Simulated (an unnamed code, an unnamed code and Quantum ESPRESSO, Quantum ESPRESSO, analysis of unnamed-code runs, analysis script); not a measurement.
## Al_N in AlN (P6_3mc): one cell, two programs (unnamed code and Quantum ESPRESSO)

Aim: the levels of Al_N in AlN (P6_3mc) from two independent programs, on the same model: a cell of 72 host atoms with 1 N taken out and 1 Al put in. One script applies the same correction to both.

Method: two programs on one cell, in the unnamed code and Quantum ESPRESSO.

**1. The starting structure**

The cell holds 72 atoms: 37 Al and 35 N. Cell: a = 9.267 Å, b = 9.267 Å, c = 9.886 Å, α = 90.0°, β = 90.0°, γ = 120.0°. It derives from AlN (space group P6_3mc). Nearest the centre at fractional (0.556, 0.444, 0.440): Al35 at 0.00 Å, Al26 at 1.88 Å, Al58 at 1.88 Å, Al34 at 1.88 Å, Al33 at 1.89 Å, N28 at 3.05 Å, N60 at 3.05 Å, N32 at 3.05 Å.

As a file:

```
CELL_PARAMETERS angstrom
9.26655 0.00000 0.00000
-4.63327 8.02507 0.00000
0.00000 0.00000 9.88609
ATOMIC_POSITIONS crystal
Al 0.22222 0.11111 0.24950
Al 0.11111 0.22222 0.49950
N 0.22222 0.11111 0.44050
N 0.11111 0.22222 0.19050
Al 0.22222 0.11111 0.74950
Al 0.11111 0.22222 0.99950
N 0.22222 0.11111 0.94050
N 0.11111 0.22222 0.69050
Al 0.22222 0.44444 0.24950
Al 0.11111 0.55556 0.49950
N 0.22222 0.44444 0.44050
N 0.11111 0.55556 0.19050
Al 0.22222 0.44444 0.74950
Al 0.11111 0.55556 0.99950
N 0.22222 0.44444 0.94050
N 0.11111 0.55556 0.69050
Al 0.22222 0.77778 0.24950
Al 0.11111 0.88889 0.49950
N 0.22222 0.77778 0.44050
N 0.11111 0.88889 0.19050
Al 0.22222 0.77778 0.74950
Al 0.11111 0.88889 0.99950
N 0.22222 0.77778 0.94050
N 0.11111 0.88889 0.69050
Al 0.55556 0.11111 0.24950
Al 0.44444 0.22222 0.49950
N 0.55556 0.11111 0.44050
N 0.44444 0.22222 0.19050
Al 0.55556 0.11111 0.74950
Al 0.44444 0.22222 0.99950
N 0.55556 0.11111 0.94050
N 0.44444 0.22222 0.69050
Al 0.55556 0.44444 0.24950
Al 0.44444 0.55556 0.49950
Al 0.55556 0.44444 0.44050
N 0.44444 0.55556 0.19050
Al 0.55556 0.44444 0.74950
Al 0.44444 0.55556 0.99950
N 0.55556 0.44444 0.94050
N 0.44444 0.55556 0.69050
Al 0.55556 0.77778 0.24950
Al 0.44444 0.88889 0.49950
N 0.55556 0.77778 0.44050
N 0.44444 0.88889 0.19050
Al 0.55556 0.77778 0.74950
Al 0.44444 0.88889 0.99950
N 0.55556 0.77778 0.94050
N 0.44444 0.88889 0.69050
Al 0.88889 0.11111 0.24950
Al 0.77778 0.22222 0.49950
N 0.88889 0.11111 0.44050
N 0.77778 0.22222 0.19050
Al 0.88889 0.11111 0.74950
Al 0.77778 0.22222 0.99950
N 0.88889 0.11111 0.94050
N 0.77778 0.22222 0.69050
Al 0.88889 0.44444 0.24950
Al 0.77778 0.55556 0.49950
N 0.88889 0.44444 0.44050
N 0.77778 0.55556 0.19050
Al 0.88889 0.44444 0.74950
Al 0.77778 0.55556 0.99950
N 0.88889 0.44444 0.94050
N 0.77778 0.55556 0.69050
Al 0.88889 0.77778 0.24950
Al 0.77778 0.88889 0.49950
N 0.88889 0.77778 0.44050
N 0.77778 0.88889 0.19050
Al 0.88889 0.77778 0.74950
Al 0.77778 0.88889 0.99950
N 0.88889 0.77778 0.94050
N 0.77778 0.88889 0.69050
```

Known beforehand: the electronic dielectric constant, (4.48, 4.48, 4.71), and the static one, (8.13, 8.13, 9.66), computed on the host (DFPT, PBEsol (unnamed code)).

The cell's shortest repeat is 9.3 Å.

**2. The unnamed code: the charge states**

Each charge needs its own total energy at its own relaxed structure. The atoms start from small random displacements, which break the symmetry of the ideal sites. A uniform background keeps charged cells neutral.

Method: plane-wave PAW DFT, LDA. One state in full; the table below says how the others differ.

Contents of input.yaml:

```yaml
crystal:
  lattice:
    - [9.2665478325, 8.54e-08, 0.0]
    - [-4.6332739902, 8.0250657856, 0.0]
    - [0.0, 0.0, 9.8860872122]
  atoms:
    - { symbol: Al, position: [0.2269244945, 0.1104667695, 0.2477341041] }
    - { symbol: Al, position: [0.1067531329, 0.2222951536, 0.5024362638] }
    - { symbol: "N", position: [0.227701016, 0.1147059574, 0.4427687766] }
    - { symbol: "N", position: [0.1165871789, 0.2247251087, 0.1929001751] }
    - { symbol: Al, position: [0.2166861185, 0.1063027498, 0.7481881751] }
    - { symbol: Al, position: [0.1166300481, 0.2231319564, 0.9979200781] }
    - { symbol: "N", position: [0.2230549876, 0.1134697836, 0.9451678062] }
    - { symbol: "N", position: [0.1134114793, 0.2243410303, 0.6951096487] }
    - { symbol: Al, position: [0.2253422645, 0.4425271708, 0.2524246452] }
    - { symbol: Al, position: [0.1138812425, 0.552120404, 0.4991714538] }
    - { symbol: "N", position: [0.2284523388, 0.447542941, 0.4405501563] }
    - { symbol: "N", position: [0.1105230675, 0.5516557388, 0.1867658328] }
    - { symbol: Al, position: [0.2184765326, 0.438493698, 0.7481890879] }
    - { symbol: Al, position: [0.1134239011, 0.5517175487, 0.9998750891] }
    - { symbol: "N", position: [0.228101607, 0.4467524444, 0.9389323238] }
    - { symbol: "N", position: [0.1101548672, 0.5593067389, 0.6874546294] }
    - { symbol: Al, position: [0.2259044258, 0.7838857325, 0.2503079542] }
    - { symbol: Al, position: [0.1065148881, 0.8902285631, 0.4996816931] }
    - { symbol: "N", position: [0.2245305505, 0.774093969, 0.439271509] }
    - { symbol: "N", position: [0.1079433159, 0.8907138411, 0.1934572165] }
    - { symbol: Al, position: [0.2284148076, 0.7814680671, 0.7494878877] }
    - { symbol: Al, position: [0.1136953683, 0.8908881038, 1.0040561602] }
    - { symbol: "N", position: [0.2256202259, 0.78388368, 0.9395449754] }
    - { symbol: "N", position: [0.1142977117, 0.8923589559, 0.6944720235] }
    - { symbol: Al, position: [0.5602914175, 0.1119558416, 0.2524621548] }
    - { symbol: Al, position: [0.4453344353, 0.2256082479, 0.5036803724] }
    - { symbol: "N", position: [0.5525325375, 0.1077705678, 0.4364213379] }
    - { symbol: "N", position: [0.442272578, 0.224591659, 0.187036518] }
    - { symbol: Al, position: [0.559903419, 0.1165394916, 0.7514558827] }
    - { symbol: Al, position: [0.4444762769, 0.2169496916, 1.0005053995] }
    - { symbol: "N", position: [0.5579571846, 0.1102386412, 0.9447407966] }
    - { symbol: "N", position: [0.4500593967, 0.226003452, 0.6885050674] }
    - { symbol: Al, position: [0.5553126375, 0.4421204251, 0.2541149347] }
    - { symbol: Al, position: [0.4425808522, 0.5597313518, 0.5001109407] }
    - { symbol: Al, position: [0.5609480325, 0.4496741349, 0.439615286] }
    - { symbol: "N", position: [0.4456033068, 0.5520943243, 0.1872807952] }
    - { symbol: Al, position: [0.5502915481, 0.4446556331, 0.7499689528] }
    - { symbol: Al, position: [0.4403455372, 0.5510026657, 0.9965017295] }
    - { symbol: "N", position: [0.5606819523, 0.449373858, 0.9423263535] }
    - { symbol: "N", position: [0.4424638417, 0.5496505304, 0.6918292933] }
    - { symbol: Al, position: [0.5592811151, 0.7810769831, 0.2456784035] }
    - { symbol: Al, position: [0.4440906301, 0.8903204268, 0.4946829726] }
    - { symbol: "N", position: [0.5579114409, 0.7827544251, 0.4435382922] }
    - { symbol: "N", position: [0.445256663, 0.8866492139, 0.1948561654] }
    - { symbol: Al, position: [0.5576108423, 0.7765493685, 0.7537827625] }
    - { symbol: Al, position: [0.4489195846, 0.8901957375, 0.9960930225] }
    - { symbol: "N", position: [0.559051333, 0.7765472272, 0.9436176431] }
    - { symbol: "N", position: [0.4450762588, 0.894170145, 0.6885860985] }
    - { symbol: Al, position: [0.888838855, 0.1061108271, 0.2514590762] }
    - { symbol: Al, position: [0.7749363045, 0.2253347733, 0.5009865097] }
    - { symbol: "N", position: [0.8874594581, 0.1155905677, 0.4397704771] }
    - { symbol: "N", position: [0.7779504822, 0.226120762, 0.1940744127] }
    - { symbol: Al, position: [0.8916233894, 0.1143168601, 0.7537071519] }
    - { symbol: Al, position: [0.7830027433, 0.2253135384, 1.0022203061] }
    - { symbol: "N", position: [0.8847913338, 0.1051651518, 0.9415803711] }
    - { symbol: "N", position: [0.7767459585, 0.2215002653, 0.6954819379] }
    - { symbol: Al, position: [0.8936825396, 0.4484967764, 0.2523357448] }
    - { symbol: Al, position: [0.7800830953, 0.5539365279, 0.5034171878] }
    - { symbol: "N", position: [0.8845662442, 0.4387121502, 0.4390615007] }
    - { symbol: "N", position: [0.7820214776, 0.5615503541, 0.1897672203] }
    - { symbol: Al, position: [0.8947293535, 0.4491950357, 0.7499005047] }
    - { symbol: Al, position: [0.7825489116, 0.5595256654, 0.9966083983] }
    - { symbol: "N", position: [0.8851777142, 0.4391176403, 0.9429304904] }
    - { symbol: "N", position: [0.7725733931, 0.553458276, 0.6877579106] }
    - { symbol: Al, position: [0.88933946, 0.7769813462, 0.2445494706] }
    - { symbol: Al, position: [0.7740617052, 0.88274924, 0.4988909991] }
    - { symbol: "N", position: [0.8833933736, 0.7726125621, 0.4397601288] }
    - { symbol: "N", position: [0.7835509849, 0.8934166725, 0.1916161349] }
    - { symbol: Al, position: [0.8932683133, 0.7773336639, 0.7521186789] }
    - { symbol: Al, position: [0.7716598214, 0.8863808437, 0.9986965487] }
    - { symbol: "N", position: [0.8941968362, 0.7776063403, 0.9404775774] }
    - { symbol: "N", position: [0.7735352017, 0.8866600853, 0.6942004247] }
total_charge: -2
basis:
  ecutwfc: 420
  xc_grid: 2
hamiltonian:
  xc: lda
kpoints:
  mp_grid: { grid: [1, 1, 1], shift: [0.25, 0.25, 0.25] }
scf:
  occupations: { method: fixed }
  max_iter: 100
output:
  forces: true
  eigenvalues: unsolved
  write_density: true
  write_potential: true
  volumetric_format: npy
relax:
  f_tol: 0.02
  max_steps: 70
```

Launch:

```bash
$ dft run input.yaml --threads 4 --pin off --max-ram 7536MiB --backend cpu --events-out ev --progress --plain --runs-dir out
```

Numbers of over 12 decimals in the logs are rounded to 6 here.

What it wrote:

```text
[... repeated set-up lines and file paths are left out, and long positions are rounded to six places ...]
settings of this run that can trade accuracy for cost: output.eigenvalues: unsolved. Do not mix this run's numbers with those of runs without the same settings; the input reference describes each key
The last accepted step is kept in <dir> (removed where the run ends without a failure and the disk answers)
Engine: dft, aarch64-unknown-linux-gnu
Pseudopotentials: kind: paw
Pseudopotential: Al, paw, valence charge 3, recommended cutoff 420 eV (normal), Al.paw
Pseudopotential: N, paw, valence charge 5, recommended cutoff 420 eV (normal), N.paw
Functional definition: SPW92
  exchange = slater_x
  correlation = pw_c
Crystal: 72 atoms, lattice volume = 735.175 Å³
Basis set: ecut = 420 eV, 14445 PW (Γ), exchange–correlation on 128×128×144 points (8 copies of the dense FFT grid, shifted against one another)
[...]
atoms:
    - { symbol: Al, position: [0.227738, 0.113331, 0.252859] }
    - { symbol: Al, position: [0.116331, 0.224719, 0.500422] }
[...]
- { symbol: N, position: [0.214194, 0.446672, 0.443022] }
[...]
- { symbol: Al, position: [0.430806, 0.193122, 0.512553] }
[...]
- { symbol: N, position: [0.439512, 0.210313, 0.706083] }
    - { symbol: Al, position: [0.556869, 0.444717, 0.180120] }
    - { symbol: Al, position: [0.430833, 0.570653, 0.512284] }
    - { symbol: Al, position: [0.556139, 0.444566, 0.415287] }
[...]
- { symbol: N, position: [0.439644, 0.561688, 0.705665] }
    [... 17 atoms left out ...]
    - { symbol: Al, position: [0.807920, 0.570542, 0.512179] }
    [... 5 atoms left out ...]
    - { symbol: N, position: [0.791029, 0.561937, 0.705815] }
    [... 2 atoms left out ...]
    - { symbol: N, position: [0.899730, 0.786913, 0.442780] }
    [... 5 atoms left out ...]
settings of this run that can trade accuracy for cost: output.eigenvalues: unsolved. Do not mix this run's numbers with those of runs without the same settings; the input reference describes each key
[key lines of the parts left out:]
SCF converged after 5 iterations
Free energy (F): -32142.693084 eV
Fermi energy:    10.112482 eV
```

The job ended after 94 s (4 threads of Arm Neoverse V1, shared host; peak memory 1 GiB).

The runs, on 4 threads of Arm Neoverse V1, shared host:

| charge | moment held (μB) | k-points | occupations | outcome | force calls | largest force component (eV/Å) | time |
| --- | --- | --- | --- | --- | --- | --- | --- |
| −2 | no spin | one point at (¼, ¼, ¼) | fixed | converged | 14 | 0.0034 | 94 s |
| 0 | no spin | one point at (¼, ¼, ¼) | fixed | not converged | - | - | 35 s |
| −1 | 1 | one point at (¼, ¼, ¼) | fixed | converged | 9 | 0.014 | 2.5 min |
| 0 | no spin | one point at (¼, ¼, ¼) | 0.01 eV wide | converged | 17 | 0.011 | 2.1 min |
| +2 | no spin | one point at (¼, ¼, ¼) | fixed | not converged | - | - | 42 s |
| +2 | no spin | one point at (¼, ¼, ¼) | 0.01 eV wide | converged | 27 | 0.016 | 3.3 min |
| +1 | 1 | one point at (¼, ¼, ¼) | fixed | converged | 18 | 0.011 | 7.8 min |

**3. Quantum ESPRESSO: the charge states**

Each charge needs its own total energy at its own relaxed structure. Quantum ESPRESSO starts from the structures that the unnamed code relaxed in the same cell. A uniform background keeps charged cells neutral.

Method: Quantum ESPRESSO plane-wave DFT, LDA, GBRV 1.5 LDA potentials. One state in full; the table below says how the others differ.

Contents of pw.in:

```
&CONTROL
  calculation = 'relax'
  prefix = 'pwscf'
  outdir = './tmp'
  pseudo_dir = './pseudo'
  tprnfor = .true.
  disk_io = 'low'
  nstep = 70
  forc_conv_thr = 0.00078
  etot_conv_thr = 0.0001
/
&SYSTEM
  ibrav = 0
  A = 9.26654783
  nat = 72
  ntyp = 2
  ecutwfc = 40
  ecutrho = 324
  nbnd = 148
  occupations = 'fixed'
  tot_charge = -2
  nosym = .true.
/
&ELECTRONS
  conv_thr = 7d-08
  electron_maxstep = 100
  mixing_beta = 0.5
/
&IONS
  ion_dynamics = 'bfgs'
/
ATOMIC_SPECIES
Al    26.9815 al_lda_v1.uspp.F.UPF
N     14.0070 n_lda_v1.2.uspp.F.UPF
CELL_PARAMETERS alat
   1.0000000003    0.0000000092    0.0000000000
  -0.5000000081    0.8660253994    0.0000000000
   0.0000000000    0.0000000000    1.0668576253
ATOMIC_POSITIONS alat
Al     0.1710724090    0.0981476048    0.2697641007
Al     0.0039709972    0.1946125278    0.5338793931
N      0.1636552480    0.0880293286    0.4725656950
[... 7 atom lines left out ...]
N     -0.0091420452    0.3868290521    0.4726412559
[... 14 atom lines left out ...]
Al     0.3342446284    0.1672484556    0.5468214850
N      0.5040465390    0.0875061805    0.4725140869
[... 5 atom lines left out ...]
Al     0.3345107441    0.3851362190    0.1921625977
Al     0.1455061193    0.4942001894    0.5465342712
Al     0.3338556100    0.3850057679    0.4430523211
[... 1 atom line left out ...]
Al     0.3341519428    0.3851777537    0.7168708204
[... 5 atom lines left out ...]
N      0.1612937530    0.6817315901    0.4723477256
[... 14 atom lines left out ...]
Al     0.5226492264    0.4941039855    0.5464221915
N      0.6768073993    0.3869417936    0.4723055124
[... 7 atom lines left out ...]
N      0.5062738215    0.6814863614    0.4723827368
[... 4 atom lines left out ...]
N      0.3343101721    0.7705343582    0.7380801720
K_POINTS crystal
1
0.25 0.25 0.25 1.0
```

Contents of pp_potential.in:

```
&INPUTPP
  prefix = 'pwscf'
  outdir = './tmp'
  filplot = 'potential.dat'
  plot_num = 11
/
&PLOT
  nfile = 1
  filepp(1) = 'potential.dat'
  iflag = 3
  output_format = 6
  fileout = 'potential.cube'
/
```

Launch:

```bash
$ OMP_NUM_THREADS=1 mpirun -n 4 pw.x -in pw.in > pw.out
$ OMP_NUM_THREADS=1 mpirun -n 4 pp.x -in pp_potential.in > pp_potential.out
```

What it wrote:

```text
[shortened: banners, details of potentials and solvers, and blank lines are left out]
     bravais-lattice index     =            0
     lattice parameter (alat)  =      17.5112  a.u.
     unit-cell volume          =    4961.2100 (a.u.)^3
     number of atoms/cell      =           72
     number of atomic types    =            2
     number of electrons       =       288.00
     number of Kohn-Sham states=          148
     kinetic-energy cutoff     =      40.0000  Ry
     charge density cutoff     =     324.0000  Ry
     scf convergence threshold =      7.0E-08
     mixing beta               =       0.5000
     number of iterations used =            8  plain     mixing
     energy convergence thresh.=      1.0E-04
     force convergence thresh. =      7.8E-04
     Exchange-correlation= SLA  PZ   NOGX NOGC
                           (   1   1   0   0   0   0   0)
     nstep                     =           70
     crystal axes: (cart. coord. in units of alat)
               a(1) = (   1.000000   0.000000   0.000000 )
[...]
new trust radius        =       0.0031259752 bohr
[...]
ATOMIC_POSITIONS (alat)
Al               0.1710618912        0.0981541839        0.2697882782
[...]
Self-consistent Calculation
[...]
k = 0.2500 0.4330 0.2343 ( 21203 PWs)   bands (ev):
    -7.9234  -7.6282  -7.4719  -7.4006  -7.1488  -6.9665  -6.6800  -6.6391
[...]
highest occupied, lowest unoccupied level (ev):    10.0472   12.1242
!    total energy              =    -957.04538617 Ry
[...]
convergence has been achieved in   6 iterations
     Forces acting on atoms (cartesian axes, Ry/au):
     atom    1 type  1   force =     0.00002320    0.00002192   -0.00002526
[...]
Total force =     0.001652     Total SCF correction =     0.000027
[...]
bfgs converged in   4 scf cycles and   3 bfgs steps
[...]
End of BFGS Geometry Optimization
     Final energy             =    -957.0453861737 Ry
[...]
ATOMIC_POSITIONS (alat)
Al               0.1710487202        0.0981677440        0.2698144124
[...]
JOB DONE.
```

The runs, on 4 MPI ranks of Arm Neoverse V1, shared host:

| charge | moment held (μB) | k-points | occupations | outcome | force calls | largest force component (eV/Å) |
| --- | --- | --- | --- | --- | --- | --- |
| −2 | no spin | one point at (¼, ¼, ¼) | fixed | converged | 4 | 0.019 |
| 0 | no spin | one point at (¼, ¼, ¼) | 0.01 eV wide | converged | 3 | 0.017 |
| −1 | 1 | one point at (¼, ¼, ¼) | fixed | converged | 5 | 0.014 |
| +2 | no spin | one point at (¼, ¼, ¼) | 0.01 eV wide | converged | 3 | 0.019 |
| +1 | 1 | one point at (¼, ¼, ¼) | fixed | converged | 3 | 0.015 |

**4. Corrections**

A charged cell interacts with its periodic copies and the background. The energy of a point charge, screened by the host's static dielectric constant, removes the leading part. The potential at far atoms (Gaussian weight of 0.7 Å), less the host's and less the model's, gives a shift, which enters times the charge. Each program has its own host run, band edges and elemental references.

unnamed code, by state, in eV:

| charge | moment (μB) | energy over the host, electrons at the valence top | point-charge term | shift at far sites | its spread | correction |
| --- | --- | --- | --- | --- | --- | --- |
| −2 | 0 | -120.937 | 1.059 | 0.073 | 0.141 | 0.912 |
| −1 | 1 | -124.066 | 0.265 | 0.041 | 0.107 | 0.224 |
| 0 | 0 | -127.121 | 0.000 | -0.035 | 0.174 | 0.000 |
| +1 | 1 | -130.110 | 0.265 | -0.090 | 0.213 | 0.175 |
| +2 | 0 | -133.204 | 1.059 | -0.132 | 0.209 | 0.794 |

Quantum ESPRESSO, by state, in eV:

| charge | moment (μB) | energy over the host, electrons at the valence top | point-charge term | shift at far sites | its spread | correction |
| --- | --- | --- | --- | --- | --- | --- |
| −2 | 0 | 201.776 | 1.059 | 0.062 | 0.157 | 0.935 |
| −1 | 1 | 198.680 | 0.265 | 0.030 | 0.126 | 0.235 |
| 0 | 0 | 195.652 | 0.000 | -0.048 | 0.177 | 0.000 |
| +1 | 1 | 192.722 | 0.265 | -0.107 | 0.216 | 0.158 |
| +2 | 0 | 189.667 | 1.059 | -0.151 | 0.212 | 0.758 |

**5. Side by side**

Gap and levels in eV, each from its own valence top; in brackets without the correction:

| program | gap | (+2/+1) | (+1/0) | (0/−1) | (−1/−2) |
| --- | --- | --- | --- | --- | --- |
| unnamed code | 4.416 | 2.475 (3.095) | 2.814 (2.989) | 3.279 (3.054) | 3.817 (3.129) |
| Quantum ESPRESSO | 4.387 | 2.455 (3.055) | 2.771 (2.929) | 3.263 (3.028) | 3.796 (3.096) |

Formation energies in eV, Fermi level at the valence top, the exchanged atoms taken from or given to their elements:

| charge | unnamed code | Quantum ESPRESSO | difference |
| --- | --- | --- | --- |
| +2 | 6.888 | 7.006 | 0.118 |
| +1 | 9.364 | 9.461 | 0.097 |
| 0 | 12.178 | 12.233 | 0.055 |
| −1 | 15.456 | 15.496 | 0.040 |
| −2 | 19.274 | 19.292 | 0.018 |

**6. Results**

* difference in the gap: 0.029 eV
* largest difference in a level: 0.043 eV
* largest difference in a formation energy: 0.118 eV

The corrected levels differ by at most 0.043 eV, at (+1/0), the gaps by 0.029 eV and the formation energies by 0.118 eV. The unnamed code gives (+2/+1) at 2.48, (+1/0) at 2.81, (0/−1) at 3.28 and (−1/−2) at 3.82 eV above the valence top, in a gap of 4.42 eV (charges −2 to +2 were run). Quantum ESPRESSO gives (+2/+1) at 2.46, (+1/0) at 2.77, (0/−1) at 3.26 and (−1/−2) at 3.80 eV above the valence top, in a gap of 4.39 eV (charges −2 to +2 were run). From the first structures the second relaxations gained under 0.001 eV. The remarks that follow take the numbers of the unnamed code. At this k-point the host supercell misses the unit cell's energy on a dense mesh by 0.015 eV an atom, so the levels may move on a mesh. The largest move off an ideal site is 0.6 Å at charge −1 and 1.0 Å at +2; each charge was relaxed from one start, so a lower structure may have been missed. At some charges Al35 ends up to 1.0 Å off the site that it was put on. The potential shift scatters over the far sites; times the charge that is up to 0.42 eV, a measure of how far the corrections hold. The elemental reference is the N2 molecule, taken at 0 K, with no correction of the binding and no zero-point energy. Core time for the states listed: 74 min with the unnamed code, from displaced ideal sites, on shared hosts. Agreement tests the programs, not the model: both share the functional (LDA in two fits of the correlation), the cell, the sampling and the correction. Keep in mind: one k-point off the zone centre stands for the whole zone; LDA makes the gap too small and tends to spread out bound carriers.

[Logs are printed without paths, hosts, clocks, repeated set-up lines and the standing remarks that a program may print on its own settings, such as how far it seeks lower states.]

[Hosts, paths, dates, database ids (printed as entryN), source tags and the programs' standing remarks are cut or masked in the printed files.]

[Where a table of states has a column of steps, it counts the stored structures, which are thinned; the runs took as many ionic steps or more.]

[For some hosts the program warned that the k-mesh of the response run may be too coarse for force constants and the static dielectric constant; such warnings are not shown here.]

[This study's Quantum ESPRESSO runs used version 7.5.]
